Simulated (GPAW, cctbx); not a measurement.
## How far are the atoms of Fe from free atoms?

Question: by how much does bonding change the X-ray structure factors of Fe, how firmly does DFT give the change, and what does a routine refinement make of it?

**The experiment.** Quantitative convergent-beam electron diffraction near zone axes, 10 to 20 patterns a value, Debye–Waller factors refined with them and taken out, at 100 K (X. Sang, A. Kulovits, G. Wang and J. Wiezorek, arXiv:1210.6381 (2012)). Static X-ray structure factors in e per atom, the cell's value over the absolute value of its phase sum: 110 18.311 ± 0.008, 200 15.17 ± 0.03.

The cell is fixed at the measured lattice constants. All numbers below are calculated, apart from the measured values cited.

Structure: Im-3m (no. 229), a = 2.8630 Å, b = 2.8630 Å, c = 2.8630 Å, α = 90.00°, β = 90.00°, γ = 90.00°.

```csv
atom,mult.,x,y,z
Fe1,2,0,0,0
```

## Step 1: Density and charge transfer

X-rays see the whole electron density, so the PAW density is rebuilt with its core regions. Subtracting spherical free atoms from the same code cancels the cores and leaves the deformation density Δρ, the part due to bonding.

Settings: PBE, 700 eV, 19×19×19 k-points, Fermi–Dirac width 0.05 eV, spin-polarised; primitive cell of 1 atom.

```console
$ OMP_NUM_THREADS=1 mpirun -n 4 gpaw python run.py > gpaw.log
```

```text
|iter:   1|       0s |   -8.904018 | +0.41 |       |  +3.0053|
|iter:   2|       1s |   -8.904627 | -1.94 | -0.97 |  +2.9781|
|iter:   3|       2s |   -8.965406 | -2.14 | -1.01 |  +2.7353|
...
|iter:   9|       8s |   -9.033615c| -5.72 | -3.24 |  +2.2137|
|iter:  10|       9s |   -9.033614c| -7.15 | -3.79 |  +2.2148|
|iter:  11|      10s |   -9.033613c| -8.31c| -4.50c|  +2.2149|
```

```text
grid (32, 32, 32)  electrons 26.000  moved by bonding 0.101 e
deformation density beyond 0.5 A of the nuclei: max 0.084, min -0.115 e/A^3
atom        x       y       z   Voronoi charge  moment
Fe1    0.0000  0.0000  0.0000     -0.000       2.26
mean inner potential of superposed free atoms 27.881 V
total magnetic moment 2.215 muB
```

Deformation density in a plane through the shortest contact of the Fe atom at the origin, in 0.01 e/Å³ (clipped at ±99); x from -1.6 to 4.1 Å, y from 2.4 down to -2.4 Å:

```text
  .   .   1   2   1   8   .   .   6   1   2   2   .   .   .   2
  .  -6  -1   2   0   2   .   .  -2   1   1   0   4   .  -8  -1
 -1  -5  -1   1   1   0   2  -4  -4   0   1   0   1   0  -5  -2
  1   0   0   0   1   2   2   0   0   0   0   1   2   1   0   0
  1   1  -1  -4  -2   1   1   1   1  -2  -4   1   1   1   1   0
  0   1  -1  -6   .   7   0   1   1  -3 -14   .   2   0   2  -1
  1   2   1  11   .   .   4   2   2   4   .   .  11   1   2   1
 -1   2   0   2   . -14  -3   1   1   0   7   .  -6  -1   1   0
  0   1   1   1   1  -4  -2   1   1   1   1  -2  -4  -1   1   1
  0   0   1   2   1   0   0   0   0   2   2   1   0   0   0   1
 -2  -5   0   1   0   1   0  -4  -4   2   0   1   1  -1  -5  -1
 -1  -8   .   4   0   1   1  -2   .   .   2   0   2  -1  -6   .
  2   .   .   .   2   2   1   6   .   .   8   1   2   1   .   .
```

Atoms in or within 0.15 Å of the plane: Fe (3.3, 2.3), Fe (2.5, 0.0), Fe (0.8, 2.3), Fe (1.6, -2.3), Fe (0.0, 0.0), Fe (-0.8, -2.3) Å. Dots mark points within about 0.45 Å of a nucleus; large values next to them are atomic features.

Along the shortest contact from the Fe atom at the map's origin, Fe–Fe at 2.48 Å, Δρ is +0.02 e/Å³ at the midpoint; the highest value on the line, +0.09, lies at the edge of the range, 0.5 Å from Fe, and is an atomic rather than a bond feature: little piles up between the atoms, as is usual in a metallic crystal, which this run finds. Point values carry grid noise of about 0.01 e/Å³. The cell's moment is 2.21 μB; the largest inside an atomic sphere is 2.26 μB. The run needed 11 iterations, 17 s on 4 cores of Arm Neoverse V1 (shared host), peak memory 0.64 GiB.

## Step 2: Structure factors

The Fourier components of Δρ, added to those of the free atoms, give the static X-ray structure factors; the Mott–Bethe relation turns them into the Fourier components V of the potential that fast electrons feel.

```text
static structure factors of the conventional cell: F in electrons, V (Mott-Bethe) in volts
   h  k  l      d  |F| table  |F| free   |F| DFT   change   |V| free  |V| DFT  change %
   0  1  1  2.0244    36.919    36.707    36.633   -0.073    12.242   12.301      0.5
   0  2  0  1.4315    30.496    30.397    30.317   -0.080     8.646    8.678      0.4
   1  2  1  1.1688    26.270    26.250    26.265    0.015     6.871    6.867     -0.1
   0  2  2  1.0122    23.265    23.287    23.291    0.004     5.746    5.745     -0.0
   0  3  1  0.9054    21.041    21.091    21.027   -0.064     4.948    4.959      0.2
```

The largest X-ray change is -0.08 e on 020, 0.3 % of |F|. For electrons V goes as (Z − F)/g², so a change of F counts against Z − F, which is small at low angle and wherever the atoms' terms cancel: |V| of 011 moves by +0.5 % (12.24 to 12.30 V) against -0.2 % in |F|. The tabulated Hartree–Fock atoms differ from the free DFT atoms by up to 0.21 e, so the choice of reference atom matters too.

Against the measurement (e per atom, the cell's value over the absolute value of its phase sum):

```csv
hkl,measured,s.u.,free atoms,PBE,error
110,18.311,0.008,18.354,18.317,+0.006
200,15.17,0.03,15.198,15.159,-0.011
```

R = Σ|ΔF|/ΣF goes from 0.21 % for free atoms to 0.05 % with bonding; the worst miss is 200, -0.011 e, 0.4 s.u.

## Step 3: Which functional?

The same geometry is run with other functionals, to see whether the bonding signal is larger than the spread between approximations. Free atoms are LDA for LDA and PBE otherwise; meta-GGAs and hybrids keep PBE cores. Any other changed setting is in the row's label.

| run | ΔF 020 (e) | ΔF 011 (e) | ΔF 031 (e) | moved (e) | R vs measured (%) | time |
| --- | --- | --- | --- | --- | --- | --- |
| PBE | -0.080 | -0.073 | -0.064 | 0.101 | 0.05 | 17 s |
| LDA | -0.083 | -0.071 | -0.060 | 0.088 | 0.07 | 17 s |
| RPBE | -0.070 | -0.067 | -0.070 | 0.107 | 0.05 | 16 s |
| revPBE | -0.073 | -0.068 | -0.069 | 0.105 | 0.05 | 16 s |
| SCAN | -0.064 | -0.064 | -0.062 | 0.113 | 0.04 | 55 s |
| r2SCAN | -0.029 | -0.078 | -0.053 | 0.115 | 0.05 | 40 s |
| PBE no spin (unsound) | -0.116 | -0.092 | -0.091 | 0.124 | 0.10 | 9.2 s |

At the base's settings ΔF(020) spans -0.083 to -0.029 e, a spread of 68 % of the PBE value; over the three listed reflections the spread is at most 68 %, so the sign holds and the size hangs on the functional. Against experiment the order is SCAN (0.04 %), RPBE (0.05 %), revPBE (0.05 %) and PBE (0.05 %), last LDA (0.07 %). The mean s.u. is 0.11 % on the same scale. The magnetic state differs between the runs (cell moments PBE 2.21, LDA 2.21, RPBE 2.23, revPBE 2.23, SCAN 2.60, r2SCAN 2.65 μB), and that enters the spread. The run marked unsound (spin polarisation left out of a ferromagnet) misses ΔF(020) by 0.036 e. Times are from shared hosts.

## Step 4: What a spherical-atom refinement makes of it

Routine crystallography fits spherical atoms. To see the bias, intensities are simulated from tabulated atoms plus the DFT change ΔF, so that bonding alone can misfit (766 reflections of the full sphere, merged to the counts below, to 0.4 Å, 1 % proportional noise plus counting noise, assumed isotropic U as listed, Δρ smeared by the mean U) and refined with cctbx over different ranges.

| range | data | R1 | GooF | U Fe1 (true 0.0048) | largest shift (Å) | Δρ max, min (e/Å³) |
| --- | --- | --- | --- | --- | --- | --- |
| all data | 31 | 0.0021 | 1.23 | 0.0048 | 0.0000 | 0.09, -0.20 |
| low resolution, d > 0.84 | 5 | 0.0017 | 1.49 | 0.0048 | 0.0000 | 0.05, -0.05 |
| high order, d < 0.75 | 24 | 0.0023 | 1.22 | 0.0048 | 0.0000 | 0.07, -0.18 |

With all data GooF is 1.23, so at this noise the bonding hardly shows; the top residual peak, near noise level, lies 1.24 Å from Fe and 1.24 Å from Fe, between them. No U is off by more than 3 s.u. at low resolution. Symmetry fixes every coordinate, so the shifts are zero by construction.

## Step 5: Answer

Bonding moves 0.10 e in the primitive cell of Fe and changes the structure factors of the conventional cell in the table above by at most 0.08 e (020, 0.3 %), and among reflections above 2 % of the strongest by up to 0.3 % (031). That takes R against the measured values from 0.21 to 0.05 %. The shortest bond, Fe–Fe, has Δρ = +0.02 e/Å³ at its midpoint, with no localised bond charge. At the base's settings ΔF(020) spans -0.083 to -0.029 e, a spread of 68 % of the PBE value; over the three listed reflections the spread is at most 68 %, so the sign holds and the size hangs on the functional. With all data GooF is 1.23, so at this noise the bonding hardly shows. Limits: static density, frozen cores, no spin–orbit coupling.

[Outputs are excerpts: Python notices, other lines and further rows are left out; steps that failed or that the build refused (PBEsol, TPSS) are not shown.]

[Logs are printed without paths, hosts, clocks, repeated set-up lines and the standing remarks that a program may print on its own settings, such as how far it seeks lower states.]
